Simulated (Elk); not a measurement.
# SrMn2P2: which magnetic order is lowest

Wanted: the moments of SrMn2P2 and the energy of each order that was tried.

Program: Elk 11.2.3 (patched build). Level of theory: PBE; all-electron APW+lo, Dirac cores, scalar-relativistic bands. Results are calculated unless marked as measured.

This is a report of a sequence of runs, with most program output left out.

### 1. Set-up

It takes space group P-3m1 (No. 164, trigonal). Conventional cell: a = 3.852 Å, b = 3.852 Å, c = 7.126 Å, α = 90.00°, β = 90.00°, γ = 120.00°. Sr has 6 P at 3.06 Å nearest. Mn has 4 P at 2.27 to 2.32 Å nearest. Nearest to P lie 4 Mn at 2.27 to 2.32 Å and 3 Sr at 3.06 Å. Farther neighbours are not listed.

The cell comes from a database of computed structures and need not be the stable phase.

### 2. Run 1 (ferro ++)

Parallel moments need no larger cell; this start tests for a ferromagnetic state only.

The last three numbers of an atom's line are a seed field in its sphere. It points against the wanted moment and shrinks by the factor reducebf each loop.

elk.in reads:

```
tasks
  0
  33
  73

xctype
  20

reducebf
  0.5

epsengy
  1e-05

maxscl
  100

rgkmax
  7.0

nempty
  12

swidth
  0.003

lmaxi
  3

spinpol
  .true.

sppath
  './'

avec
  7.27870795991 0.00000000000 0.00000000000
  -3.63935397995 6.30354600004 0.00000000000
  0.00000000000 0.00000000000 13.46571026337

atoms
  3
  'Sr.in'
  1
  0.0000000000 0.0000000000 0.0000000000   0.000000 0.000000 0.000000
  'Mn.in'
  2
  0.6666666700 0.3333333300 0.3877740000   0.000000 0.000000 -0.175000
  0.3333333300 0.6666666700 0.6122260000   0.000000 0.000000 -0.175000
  'P.in'
  2
  0.6666666700 0.3333333300 0.7059410000   0.000000 0.000000 0.000000
  0.3333333300 0.6666666700 0.2940590000   0.000000 0.000000 0.000000

ngridk
  8 8 4

plot3d
  0 0 0
  1 0 0
  0 1 0
  0 0 1
  20 20 36
```

Started as:

```sh
$ OMP_NUM_THREADS=2 elk
```

Run time: 7.1 min. Hardware: 2 threads of Arm Neoverse V2, shared host; peak memory 0.3 GiB; 14 min of CPU time.

Spin moment in the muffin-tin sphere by atom:

| atom | spin moment in the muffin-tin sphere (μB) |
| --- | --- |
| Sr1 | 0.00 |
| Mn2 | 2.06 |
| Mn3 | 2.06 |
| P4 | -0.09 |
| P5 | -0.09 |

Numbers from this step:

```
density of states at the Fermi level : 3.538 states/eV/cell
moment between the spheres           : 0.1986 μB
magnetization                        : 4.136 μB
final state                          : ferromagnetic
```

After 22 cycles the largest moment stands at 2.06 μB.

### 3. Start 2: antiferro +-

Reversing part of the moments tests the sign of the couplings between them.

Edit elk.in of step 2 so:

```diff
@@ -2,4 +2,2 @@
   0
-  33
-  73
 
@@ -48,3 +46,3 @@
   0.6666666700 0.3333333300 0.3877740000   0.000000 0.000000 -0.175000
-  0.3333333300 0.6666666700 0.6122260000   0.000000 0.000000 -0.175000
+  0.3333333300 0.6666666700 0.6122260000   0.000000 0.000000 0.175000
   'P.in'
@@ -56,8 +54 @@
   8 8 4
-
-plot3d
-  0 0 0
-  1 0 0
-  0 1 0
-  0 0 1
-  20 20 36
```

Started as:

```sh
$ OMP_NUM_THREADS=2 elk
```

It took 7.7 min on 2 threads; peak memory 0.29 GiB.

Spin moment in the muffin-tin sphere by atom:

| atom | spin moment in the muffin-tin sphere (μB) |
| --- | --- |
| Sr1 | 0.00 |
| Mn2 | 2.66 |
| Mn3 | -2.66 |
| P4 | 0.03 |
| P5 | -0.03 |

Read from the output:

| Property | Result |
| --- | --- |
| density of states at the Fermi level | 3.790 states/eV/cell |
| moment between the spheres | 0 μB |
| magnetization | 0 μB |
| final state | antiferromagnetic |

It lies 59.3 meV a seeded atom under the first start, and its largest moment is 2.66 μB against 2.06 μB.

### 4. Run 3 (no spin polarisation)

This run holds no moments, which gives a state to set the others against.

Edit elk.in of step 3 so:

```diff
@@ -5,5 +5,2 @@
   20
-
-reducebf
-  0.5
 
@@ -27,5 +24,2 @@
 
-spinpol
-  .true.
-
 sppath
@@ -45,4 +39,4 @@
   2
-  0.6666666700 0.3333333300 0.3877740000   0.000000 0.000000 -0.175000
-  0.3333333300 0.6666666700 0.6122260000   0.000000 0.000000 0.175000
+  0.6666666700 0.3333333300 0.3877740000   0.000000 0.000000 0.000000
+  0.3333333300 0.6666666700 0.6122260000   0.000000 0.000000 0.000000
   'P.in'
```

Started as:

```sh
$ OMP_NUM_THREADS=2 elk
```

It took 47 s on 2 threads; peak memory 0.14 GiB; 90 s of CPU time.

Numbers from this step:

| Property | Result |
| --- | --- |
| density of states at the Fermi level | 7.562 states/eV/cell |
| final state | non-magnetic (no spin polarisation) |

It lies 217 meV a seeded atom over the first start.

### 5. The states side by side

These are free energies at a smearing of 0.0816 eV, so its entropy term is in the differences. They are divided by the number of seeded atoms, so that cells of unlike size compare.

Orders:

| start | final state | typed order kept | energy over the lowest (meV a seeded atom) | largest sphere moment (μB) | net moment (μB a primitive cell) | DOS at the Fermi level (states/eV a primitive cell) | mesh matched | CPU time (s) |
| --- | --- | --- | --- | --- | --- | --- | --- | --- |
| ferro ++ | ferromagnetic | yes | 59.32 | 2.06 | 4.136 | 3.538 | yes | 832.3 |
| antiferro +- | antiferromagnetic | yes | 0 | 2.659 | 0 | 3.79 | yes | 909.2 |
| no spin polarisation | non-magnetic | - | 276.2 | 0 | 0 | 7.562 | yes | 90.5 |

### 6. Orbital moments

Orbital moments arise only with spin–orbit coupling, and measured moments hold them.

The run goes on from the saved lowest state, with the moments along the z axis of the cell.

Edit elk.in of step 4 so:

```diff
@@ -1,3 +1,4 @@
 tasks
-  0
+  1
+  15
 
@@ -5,2 +6,5 @@
   20
+
+reducebf
+  0.5
 
@@ -24,2 +28,11 @@
 
+spinpol
+  .true.
+
+spinorb
+  .true.
+
+cmagz
+  .true.
+
 sppath
@@ -39,4 +52,4 @@
   2
-  0.6666666700 0.3333333300 0.3877740000   0.000000 0.000000 0.000000
-  0.3333333300 0.6666666700 0.6122260000   0.000000 0.000000 0.000000
+  0.6666666700 0.3333333300 0.3877740000   0.000000 0.000000 -0.000175
+  0.3333333300 0.6666666700 0.6122260000   0.000000 0.000000 0.000175
   'P.in'
```

Started as:

```sh
$ OMP_NUM_THREADS=2 elk
```

Elapsed: 11 min, on 2 threads; peak memory 0.31 GiB.

Spin moment in the muffin-tin sphere by atom:

| atom | spin moment in the muffin-tin sphere (μB) |
| --- | --- |
| Sr1 | 0.00 |
| Mn2 | 2.66 |
| Mn3 | -2.66 |
| P4 | 0.03 |
| P5 | -0.03 |

Numbers from this step:

| Property | Result |
| --- | --- |
| density of states at the Fermi level | 3.784 states/eV/cell |
| moment between the spheres | 0 μB |
| magnetization | 0 μB |
| final state | antiferromagnetic |

Orbital moment <L> in the sphere by atom:

| atom | x (μB) | y (μB) | z (μB) | size |
| --- | --- | --- | --- | --- |
| Sr1 | 0.0000 | 0.0000 | 0.0000 | 0.0000 |
| Mn2 | 0.0000 | 0.0000 | 0.0233 | 0.0233 |
| Mn3 | 0.0000 | 0.0000 | -0.0233 | 0.0233 |
| P4 | 0.0000 | 0.0000 | -0.0003 | 0.0003 |
| P5 | 0.0000 | 0.0000 | 0.0003 | 0.0003 |

### 7. Summary of results

```json
{
  "lowest state found": "antiferromagnetic (typed antiferro +-)",
  "largest site moment": "2.66 μB",
  "next state": "ferromagnetic, 59.3 meV a seeded atom higher",
  "energy gained by spin polarisation": "276 meV a seeded atom",
  "with spin–orbit coupling: largest spin moment and its orbital moment": "2.66 and 0.0233 μB"
}
```

**Reading.** The lowest state found is antiferromagnetic, reached from the start antiferro +-, with moments up to 2.66 μB. The next state costs 59 meV a seeded atom. The orbital moment is almost quenched. This is the lowest of 3 finished starts, no proof of the ground state.

[Logs and program files are shortened in this print: banners, set-up blocks, solver, clock and traceback lines can be left out without a mark of their own.]

[Logs are printed without paths, hosts, clocks, repeated set-up lines and the standing remarks that a program may print on its own settings, such as how far it seeks lower states.]

[Hosts, paths, dates, database ids (printed as entryN), source tags and the programs' standing remarks are cut or masked in the printed files.]

[Where a cell is said to come from a database of computed structures, the database is the Materials Project.]
